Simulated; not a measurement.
# Polarisability and absorbance of two-dimensional HgSe (model structure), part 2 of 2

Aim: how much light one layer of HgSe (model structure) absorbs, and at which energies. The structure is a model built here, which may or may not match a known phase.

DFT, PBE, plane-wave PAW, default files, scalar-relativistic, independent-particle optical response without local fields.

So far: Starting point; Relaxation.

**3. Ground state and bands**

The self-consistent density comes first; it also tells whether there is a gap, which decides the occupations and the need for a Drude term.

This step: DFT, PBE, plane-wave PAW, default files, scalar-relativistic, ground state.

The cell differs from the one that the last finished run ended in (c 30.002 → 18.230 Å).

input.yaml reads:

```yaml
crystal:
  lattice:
    - [4.5620580743, 0.0, 0.0]
    - [0.0, 4.5620580743, 0.0]
    - [0.0, 0.0, 18.23]
  atoms:
    - { symbol: Hg, position: [0.0, 0.5, 0.5] }
    - { symbol: Hg, position: [0.5, 0.0, 0.5] }
    - { symbol: Se, position: [0.0, 0.0, 0.4113927681] }
    - { symbol: Se, position: [0.5, 0.5, 0.5886072319] }
kpoints:
  mp_grid: { grid: [6, 6, 1] }
  band_path:
    path: [[0.5, 0.5, 0.0], [0.0, 0.0, 0.0], [0.0, 0.5, 0.0], [0.5, 0.5, 0.0]]
    npoints: 20
scf:
  occupations: { method: fermi_dirac, width: 0.05 }
  n_extra_bands: 8
hamiltonian:
  xc: pbe
  pseudopotentials: { kind: paw }
output:
  forces: true
  stress: true
  populations: true
  write_bands: true
  write_density: true
  write_potential: true
  elf: true
  volumetric_format: npy
```

Started as:

```sh
$ dft run input.yaml --threads 4 --pin off --max-ram 8192MiB --backend cpu --events-out ev --progress --plain --runs-dir out
```

Numbers of over 12 decimals in the logs are rounded to 6 here.

Log:

```text
[...]
Crystal: 4 atoms, lattice volume = 379.410 Å³
Basis set: ecut = 420 eV, 7421 PW (Γ), exchange–correlation on 64×64×250 points (8 copies of the dense FFT grid, shifted against one another)
Bands: 44, of which v1, the nominal top of the filled ones, is band 36 counted from 1 (35 counted from 0)
Symmetry: 16 space group operations
[...]
k-points: 10 of 36
[...]
SCF iter   1: F=—  HF=-38565.000003 eV  |F-HF|=—  |Δ(HF+E_count)|=         —  Δρ=2.15e-3  dr2=3.10e-2  ethr=1.77e-3  ⟨swp⟩=9.4  Hψ=1976  notcnv=0  defer=3
[...]
SCF iter   7: F=-38564.996354 eV  HF=-38564.996354 eV  |F-HF|=7.21e-9  |Δ(HF+E_count)|=   1.88e-7  Δρ=9.84e-7  dr2=4.85e-9  ethr=1.39e-10  ⟨swp⟩=19.0  Hψ=3322  notcnv=0
SCF 1 converged in 7 iterations: F = -38564.996354 eV  dr2 = 4.85e-9
[...]
NSCF: frozen V_eff on 61 k-points
WARN: The output density's exchange-correlation potential varies sharply where the density is thin. Do not read a vacuum level from v_tot or v_xc, or from such a field of the output density. On a cell that repeats whose density bears no net charge and no dipole along the vacuum's axis use v_es (v_loc + v_h of the components); under efield.dipole_correction with no amplitude use v_es + v_field, which holds any externa [...]
SCF converged after 7 iterations
Free energy (F): -38564.996354 eV
[...]
Internal energy: -38564.995899 eV  (E = F + TS)
E sigma→0 (E₀):  -38564.996127 eV
Entropy (-TS):   -0.000455 eV (-0.114 meV/atom)
Fermi energy:    -1.329648 eV
[...]
--- Forces (eV/Å), atoms counted from 1 ---
  atom   1  Hg     0.00000000     0.00000000     0.00000000
  atom   2  Hg     0.00000000     0.00000000    -0.00000000
  atom   3  Se     0.00000000     0.00000000     0.00586446
  atom   4  Se     0.00000000     0.00000000    -0.00586446
  max |Σ_I F_I| component: 4.25e-17 eV/Å
--- Stress (GPa, compression-positive) ---
        0.007242       0.000000       0.000000
        0.000000       0.007242       0.000000
        0.000000       0.000000      -0.008112
  P = ⅓ Tr σ = 0.0021 GPa (0.021 kbar)
--- Band table (eV; the first three rows and the last of 10) ---
  k-point 0: bands = [... 32 lower, -3.3011, -1.8683, -1.6123, -1.6123, -1.1136, -0.3112, 1.6607, 3.8944, ... 4 higher]
  k-point 1: bands = [... 32 lower, -3.0804, -1.9638, -1.9170, -1.6564, -0.4834, -0.0106, 2.2989, 3.5998, ... 4 higher]
  k-point 2: bands = [... 32 lower, -2.5991, -2.3325, -2.1037, -1.8133, -0.1094, 0.2370, 3.4728, 4.1317, ... 4 higher]
  k-point 9: bands = [... 32 lower, -3.5228, -3.5228, -3.3331, -3.3331, 1.3086, 1.3086, 2.4544, 2.4544, ... 4 higher]
--- Löwdin populations: 4 sites ---
  site symbol       q [e]
     0     Hg     19.0197
     1     Hg     19.0197
     2     Se     16.7394
     3     Se     16.7394
  spilling = 0.006691 (of n_electrons = 72.000000)
```

Elapsed: 4.5 s, on 4 threads of Intel Xeon Platinum 8559C (Emerald Rapids), shared host; peak memory 1 GiB.

Read-outs, printed or worked out from the files:

```
free energy                  : -38564.9964 eV
Fermi energy                 : -1.330 eV
gap by band count            : 0.4987 eV
electrons                    : 72
symmetry operations          : 16
gap on the path              : 0.4987 eV
least direct gap on the path : 0.4987 eV
```

There is a gap, 0.50 eV on the path, so no carriers' term is needed. The cell is left with forces up to 0.01 eV/Å after its relaxation.

The electronic bands at the labelled points (eV, zero at the Fermi level; v1 is the highest filled band, c1 the lowest empty one):

| point | v4 | v3 | v2 | v1 | c1 | c2 | c3 | c4 |
| --- | --- | --- | --- | --- | --- | --- | --- | --- |
| M | -2.19 | -2.19 | -2.00 | -2.00 | 2.64 | 2.64 | 3.78 | 3.78 |
| halfway | -2.55 | -1.16 | -1.01 | -0.88 | 2.11 | 2.11 | 4.23 | 4.84 |
| Γ | -1.97 | -0.54 | -0.28 | -0.28 | 0.22 | 1.02 | 2.99 | 5.22 |
| halfway | -1.52 | -0.86 | -0.66 | -0.39 | 1.08 | 1.49 | 4.35 | 5.01 |
| X | -1.00 | -1.00 | -0.80 | -0.80 | 1.45 | 1.45 | 5.34 | 5.34 |
| halfway | -1.82 | -1.82 | -1.32 | -1.32 | 2.32 | 2.32 | 4.29 | 4.29 |
| M | -2.19 | -2.19 | -2.00 | -2.00 | 2.64 | 2.64 | 3.78 | 3.78 |

ELF in the ca plane at fractional y = 0.000, with atoms of Hg and Se within 0.2 Å of it. It is the smooth field of the valence electrons, not physical close to the nuclei.

Values, 6 rows by 16 columns, each cell a mean:
```
0.00 0.00 0.00 0.01 0.17 0.73 0.65 0.57 0.12 0.02 0.00 0.00 0.00 0.00 0.00 0.00
0.00 0.00 0.00 0.00 0.06 0.42 0.60 0.33 0.31 0.09 0.01 0.00 0.00 0.00 0.00 0.00
0.00 0.00 0.00 0.00 0.00 0.04 0.14 0.44 0.51 0.15 0.01 0.00 0.00 0.00 0.00 0.00
0.00 0.00 0.00 0.00 0.01 0.09 0.21 0.39 0.47 0.14 0.01 0.00 0.00 0.00 0.00 0.00
0.00 0.00 0.00 0.00 0.09 0.53 0.71 0.39 0.24 0.07 0.00 0.00 0.00 0.00 0.00 0.00
0.00 0.00 0.00 0.01 0.19 0.75 0.54 0.58 0.10 0.01 0.00 0.00 0.00 0.00 0.00 0.00
```
Atoms in or near the plane, at fractional coordinates: Hg at (0.50, 0.50), Se at (0.41, 0.00).

Electrostatic potential energy in the ca plane at fractional y = 0.000, with atoms of Hg and Se within 0.2 Å of it. With pseudopotentials it is smooth inside the atoms' cores, unlike the true potential.

Values in eV, 6 rows by 16 columns, each cell a mean:
```
  4   4   4   4   4   0 -16  -9   2   3   4   4   4   4   4   4
  4   4   4   4   4   3  -2  -7  -8   3   4   4   4   4   4   4
  4   4   4   4   4   4   2 -18 -21   1   4   4   4   4   4   4
  4   4   4   4   4   4   2 -16 -20   1   4   4   4   4   4   4
  4   4   4   4   4   3  -7  -5  -3   3   4   4   4   4   4   4
  4   4   4   4   4  -2 -14 -10   2   3   4   4   4   4   4   4
```
Atoms in or near the plane, at fractional coordinates: Hg at (0.50, 0.50), Se at (0.41, 0.00).

**4. Spectrum**

The spectrum is a sum over vertical transitions between filled and empty bands at the fixed density, so many empty bands are needed.

This step: DFT, PBE, plane-wave PAW, default files, scalar-relativistic, independent-particle optical response without local fields.

input.yaml, the sections that differ from step 3:

```yaml
kpoints:
  mp_grid: { grid: [6, 6, 1] }
scf:
  occupations: { method: fixed }
output:
  optics:
    e_range: [0, 10]
    de: 0.05
    sigma: 0.05
    nscf_kmesh: { grid: [10, 10, 1] }
    bands: { spectra_wanted_up_to: 10 }
# crystal, hamiltonian: as in step 3
```

Log:

```text
[...]
Crystal: 4 atoms, lattice volume = 379.410 Å³
Basis set: ecut = 420 eV, 7421 PW (Γ)
Bands: 44, of which v1, the nominal top of the filled ones, is band 36 counted from 1 (35 counted from 0)
Symmetry: 16 space group operations
[...]
k-points: 10 of 36
[...]
SCF iter   1: F=—  HF=-38564.999555 eV  |F-HF|=—  |Δ(HF+E_count)|=         —  Δρ=2.18e-3  dr2=3.28e-2  ethr=1.77e-3  ⟨swp⟩=5.1  Hψ=1544  notcnv=0  defer=58
[...]
SCF iter  10: F=-38564.996379 eV  HF=-38564.996379 eV  |F-HF|=2.18e-11  |Δ(HF+E_count)|=  2.91e-11  Δρ=2.72e-8  dr2=3.07e-12  ethr=1.00e-12  ⟨swp⟩=17.6  Hψ=2154  notcnv=0
SCF 1 converged in 10 iterations: F = -38564.996379 eV  dr2 = 3.07e-12
[...]
output.optics: what the bands over the 72 summed would add to eps1, eps2 and the energy-loss function is held between a lower and an upper bound (12 Lanczos steps). eps1, eps2 and their loss function (loss_summed_bands) are given on every row as the summed bands alone make them. Along an axis, on a row where the two bounds hold the loss function to about 1 % of the greater of itself and 0.5 % of |1/eps|, its cell (loss_completed) is given, with the completed eps1 and eps2 that it is formed of (a cell that is left empty reads nan in the table and null in the record). The two bounds hold it so along every axis on all 201 rows up to 10.000 eV. [rest of the remark cut]
SCF converged after 10 iterations
Free energy (F): -38564.996379 eV
[...]
Internal energy: -38564.996379 eV  (E = F + TS)
E sigma→0 (E₀):  -38564.996379 eV
Fermi energy:    -1.612188 eV
[...]
--- Band table (eV; the first three rows and the last of 10) ---
  k-point 0: bands = [... 32 lower, -3.3011, -1.8682, -1.6122, -1.6122, -1.1140, -0.3112, 1.6605, 3.8943, ... 4 higher]
  k-point 1: bands = [... 32 lower, -3.0804, -1.9638, -1.9169, -1.6563, -0.4836, -0.0105, 2.2988, 3.6001, ... 4 higher]
  k-point 2: bands = [... 32 lower, -2.5990, -2.3324, -2.1037, -1.8132, -0.1096, 0.2370, 3.4727, 4.1309, ... 4 higher]
  k-point 9: bands = [... 32 lower, -3.5228, -3.5228, -3.3330, -3.3330, 1.3086, 1.3086, 2.4542, 2.4542, ... 4 higher]
```

Wall time 25 s (4 threads); peak memory 1.6 GiB.

This step gave:

- static polarisability along x: 4.915 Å
- onset (0.5 % absorbance, or the direct gap if higher): 1.264 eV
- strongest absorbance peak: 6.136 eV
- peak absorbance: 21.54 %
- least direct gap on the mesh: 0.4982 eV
- bands summed: 72
- spectra valid up to: 14.19 eV
- program's estimate of the k-sum error in Im epsilon: 0.08 %
- electrons in the f-sum: 21.49

The absorbance of the free sheet, E ∥ x or y has structure finer than the step of the table below, so its rows give means over 0.5 eV, whole bins alone (the curve runs from 0 to 10 eV). Peaks (eV: height): 2.60: 17.1, 6.15: 21.4, 7.75: 11.8.

Table of absorbance of the free sheet, E ∥ x or y by photon energy; means over each step:

photon energy (eV), absorbance of the free sheet, E ∥ x or y (%) and a bar:
```
      0.5        0.0 
      1.0        0.0 
      1.5        2.5 ####
      2.0        5.7 #########
      2.5       14.0 ######################
      3.0        7.5 ############
      3.5        4.4 #######
      4.0        3.2 #####
      4.5        2.4 ####
      5.0        4.4 #######
      5.5       13.1 #####################
      6.0       18.8 ##############################
      6.5       11.3 ##################
      7.0        8.8 ##############
      7.5        7.2 ###########
      8.0        9.5 ###############
      8.5        6.8 ###########
      9.0        4.8 ########
      9.5        2.6 ####
```

The Im polarisability per area, E ∥ x or y has structure finer than the step of the table below, so its rows give means over 0.5 eV, whole bins alone (the curve runs from 0 to 10 eV). Peaks (eV: height): 2.60: 12.6, 6.15: 7.09.

Table of Im polarisability per area, E ∥ x or y by photon energy; means over each step:

```csv
photon energy (eV),"Im polarisability per area, E ∥ x or y (Å)"
0.5,0
1.0,0.0168
1.5,2.61
2.0,4.72
2.5,10.4
3.0,4.36
3.5,2.07
4.0,1.31
4.5,0.874
5.0,1.44
5.5,4.35
6.0,6.14
6.5,3.11
7.0,2.18
7.5,1.63
8.0,2.08
8.5,1.36
9.0,0.879
9.5,0.437
```

Table of Re polarisability per area, E ∥ x or y by photon energy:

```
photon energy (eV)  Re polarisability per area, E ∥ x or y (Å)
               0.0                                        4.91
               0.5                                        5.12
               1.0                                        6.01
               1.5                                        6.66
               2.0                                        7.86
               2.5                                        3.40
               3.0                                       -2.31
               3.5                                      -0.777
               4.0                                       0.177
               4.5                                        1.13
               5.0                                        2.84
               5.5                                        3.81
               6.0                                      -0.282
               6.5                                       -1.95
               7.0                                       -1.83
               7.5                                      -0.798
               8.0                                       -1.18
               8.5                                       -1.51
               9.0                                       -1.46
               9.5                                       -1.01
              10.0                                      -0.681
```

**5. Static response with local fields**

A static field by perturbation theory: the induced potential is included, and the Born charges come with it.

This step: DFT, PBE, plane-wave PAW, default files, scalar-relativistic, static field response by perturbation theory with local fields.

input.yaml, the sections that differ from step 4:

```yaml
crystal:
  lattice:
    - [4.5620580743, 0.0, 0.0]
    - [0.0, 4.5620580743, 0.0]
    - [0.0, 0.0, 18.23]
  atoms:
    - { symbol: Hg, position: [0.0, 0.5, 0.5] }
    - { symbol: Hg, position: [0.5, 0.0, 0.5] }
    - { symbol: Se, position: [0.0, 0.0, 0.4113927681] }
    - { symbol: Se, position: [0.5, 0.5, 0.5886072319] }
  periodic: [true, true, false]
dielectric: {}
# kpoints, scf, hamiltonian: as in step 4
# output: removed
```

Log:

```text
[...]
Warning: crystal.symmetry: narrowed to the stabiliser of the run's FFT grids — unitary ops 16 → 8. A dielectric: run reduces its k-points by its symmetry operations and, unless it solves one direction alone, fills in the field directions that it does not solve by them, which is exact only for operations that map its FFT grids onto themselves: under any other, a row that it fills in would bear another direction's share of the grids' error, or an atom's Born charges a like atom's. Excluded: 8 operations. The run can therefore solve more perturbations, solve them on more k-points, or both, and cost more. [rest of the remark cut]
[...]
Crystal: 4 atoms, lattice volume = 629.808 Å³
Basis set: ecut = 420 eV, 12349 PW (Γ), exchange–correlation on 64×64×432 points (8 copies of the dense FFT grid, shifted against one another)
Bands: 44, of which v1, the nominal top of the filled ones, is band 36 counted from 1 (35 counted from 0)
Symmetry: 16 space group operations
k-points: 16 of 36 (irreducible under 2 space group operations, time reversal used)
[...]
SCF iter   1: F=—  HF=-38564.997758 eV  |F-HF|=—  |Δ(HF+E_count)|=         —  Δρ=1.62e-3  dr2=2.70e-2  ethr=1.77e-3  ⟨swp⟩=6.6  Hψ=3069  notcnv=0  defer=96
[...]
SCF iter  10: F=-38564.996282 eV  HF=-38564.996282 eV  |F-HF|=1.46e-11  |Δ(HF+E_count)|=  1.60e-10  Δρ=3.41e-8  dr2=5.52e-12  ethr=1.00e-12  ⟨swp⟩=41.3  Hψ=5063  notcnv=0
SCF 1 converged in 10 iterations: F = -38564.996282 eV  dr2 = 5.52e-12
[...]
DFPT response loops at Γ: preconditioner auto → none (the input reference at scf.mixing.eps_inf says where Resta's filter doesn't serve); β = 0.50; Broyden in place of MSR1
── the response to a field inside a basis, on 12×12×1 k-points: an SCF that follows is theirs, and a resumed run solves both again ──
Bands: 37, of which v1, the nominal top of the filled ones, is band 36 counted from 1 (35 counted from 0)
k-points: 21 of 144 (irreducible under 8 space group operations)
[...]
Eigensolver: Dense (21 Hₖ)
SCF iter   1: F=—  HF=-38564.961978 eV  |F-HF|=—  |Δ(HF+E_count)|=         —  Δρ=1.17e-4  dr2=5.86e-5  ethr=1.00e-1
[...]
SCF iter   4: F=-38564.961981 eV  HF=-38564.961981 eV  |F-HF|=1.75e-7  |Δ(HF+E_count)|=   5.66e-7  Δρ=3.00e-6  dr2=5.80e-8  ethr=2.07e-9
SCF 1 converged in 4 iterations: F = -38564.961981 eV  dr2 = 5.80e-8
[...]
SCF converged after 10 iterations
Free energy (F): -38564.996282 eV
[...]
Internal energy: -38564.996282 eV  (E = F + TS)
E sigma→0 (E₀):  -38564.996282 eV
Fermi energy:    -5.827985 eV
[...]
--- Band table (eV; the first three rows and the last of 16) ---
  k-point 0: bands = [... 32 lower, -7.5169, -6.0840, -5.8280, -5.8280, -5.3298, -4.5270, -2.5553, -0.3215, ... 4 higher]
  k-point 1: bands = [... 32 lower, -7.2962, -6.1795, -6.1327, -5.8721, -4.6994, -4.2263, -1.9171, -0.6235 (-0.6237°), ... 4 higher]
  k-point 2: bands = [... 32 lower, -6.8148, -6.5482, -6.3195, -6.0290, -4.3253, -3.9788, -0.7432 (-0.7432°), -0.0766 (-0.0768°), ... 4 higher]
  k-point 15: bands = [... 32 lower, -7.7386, -7.7386, -7.5488, -7.5488, -2.9072, -2.9072, -1.7615, -1.7615, ... 4 higher]
  ° read free of the cell's end (the report's vacuum.weakly_bound_levels)
--- Dielectric response (ions clamped): 3 representative field directions + reference, inside a basis on a mesh of 144 k-points (Σ response iterations 18) ---
  ε∞ (high-frequency dielectric tensor):
        2.853170     0.000000     0.000000
        0.000000     2.853170     0.000000
        0.000000     0.000000     1.164058
  α∞ (the layer's polarisability for a field applied outside it; Å, Gaussian; ε∞ is over the cell's 30.261 Å):
        4.462641     0.000000     0.000000
        0.000000     4.462641     0.000000
        0.000000     0.000000     0.395070
  Born effective charges Z* (e; rows j = field, columns β = displacement):
    site 0:
         3.32115   -0.00000   -0.00000
        -0.00000    3.32115    0.00000
        -0.00000   -0.00000    0.19976
    site 1:
         3.32115   -0.00000    0.00000
        -0.00000    3.32115    0.00000
         0.00000    0.00000    0.19976
    site 2:
        -3.32115    0.00000   -0.00000
         0.00000   -3.32115   -0.00000
        -0.00000    0.00000   -0.19976
    site 3:
        -3.32115    0.00000    0.00000
         0.00000   -3.32115    0.00000
         0.00000    0.00000   -0.19976
  Z* charge neutrality: 7.918e-3 e pre-enforcement
  solved inside a basis spanned on kpoints, on 12×12×1 k-points, its susceptibility summed on 14×14×1: ε∞ is read to err by 1.1e-2, Z* by 2.8e-2 e (field_mesh: kpoints solves on kpoints); Z* is corrected for what the basis lacks
```

It took 61 s on 4 threads; peak memory 2.7 GiB.

This step gave:

* static polarisability along x: 4.463 Å

Polarisability per area with local fields (Å):

```
4.46 0.00 0.00
0.00 4.46 0.00
0.00 0.00 0.40
```

Diagonal elements. Born, by row:

| atom | Z*xx (e) | Z*yy (e) | Z*zz (e) |
| --- | --- | --- | --- |
| Hg1 | 3.321 | 3.321 | 0.2 |
| Hg2 | 3.321 | 3.321 | 0.2 |
| Se3 | -3.321 | -3.321 | -0.2 |
| Se4 | -3.321 | -3.321 | -0.2 |

The principal values of the polarisability per area with local fields are 0.40, 4.46 and 4.46 Å.

**6. Outcome**

| Property | Result |
| --- | --- |
| gap on the path | 0.499 eV |
| least direct gap on the path | 0.499 eV |
| static polarisability along x | 4.91 Å |
| onset (0.5 % absorbance, or the direct gap if higher) | 1.26 eV |
| strongest absorbance peak | 6.14 eV |
| peak absorbance | 21.5 % |
| static polarisability along x (static response with local fields) | 4.46 Å |

At this level (PBE, independent particles) the HgSe sheet has a static in-plane polarisability of 4.91 Å (4.46 Å with local fields) and absorbs 12.1 % of green light at normal incidence. The gap on the path is direct, 0.50 eV. The absorbance passes 0.5 % only at 1.26 eV, 0.77 eV above the least direct gap: the lowest transitions are weak or forbidden for this polarisation, or few states take part. In the base run the highest peak of the absorbance is 21.5 % of normally incident light, at 6.14 eV (E ∥ x, up to 10 eV). With local fields and the functional's kernel the static response is 4.46 against 4.91 for independent particles (-9 %). In the base spectrum excitons and phonon-assisted transitions are missing, and so are local fields; PBE gaps are as a rule too small, which pulls the onset down and the polarisability up, while the missing spin-orbit coupling works the other way with such heavy atoms. In the base run ε includes the program's bounded estimate of what the bands above those summed add. Spin-orbit coupling is left out although heavy atoms are present. In the base run the cell is 18.2 Å high, and the in-plane polarisability is (ε − 1) times that height over 4π; a run in another cell uses its own height.

[Logs are printed without paths, hosts, clocks, repeated set-up lines and the standing remarks that a program may print on its own settings, such as how far it seeks lower states.]

[Hosts, paths, dates, database ids (printed as entryN), source tags and the programs' standing remarks are cut or masked in the printed files.]
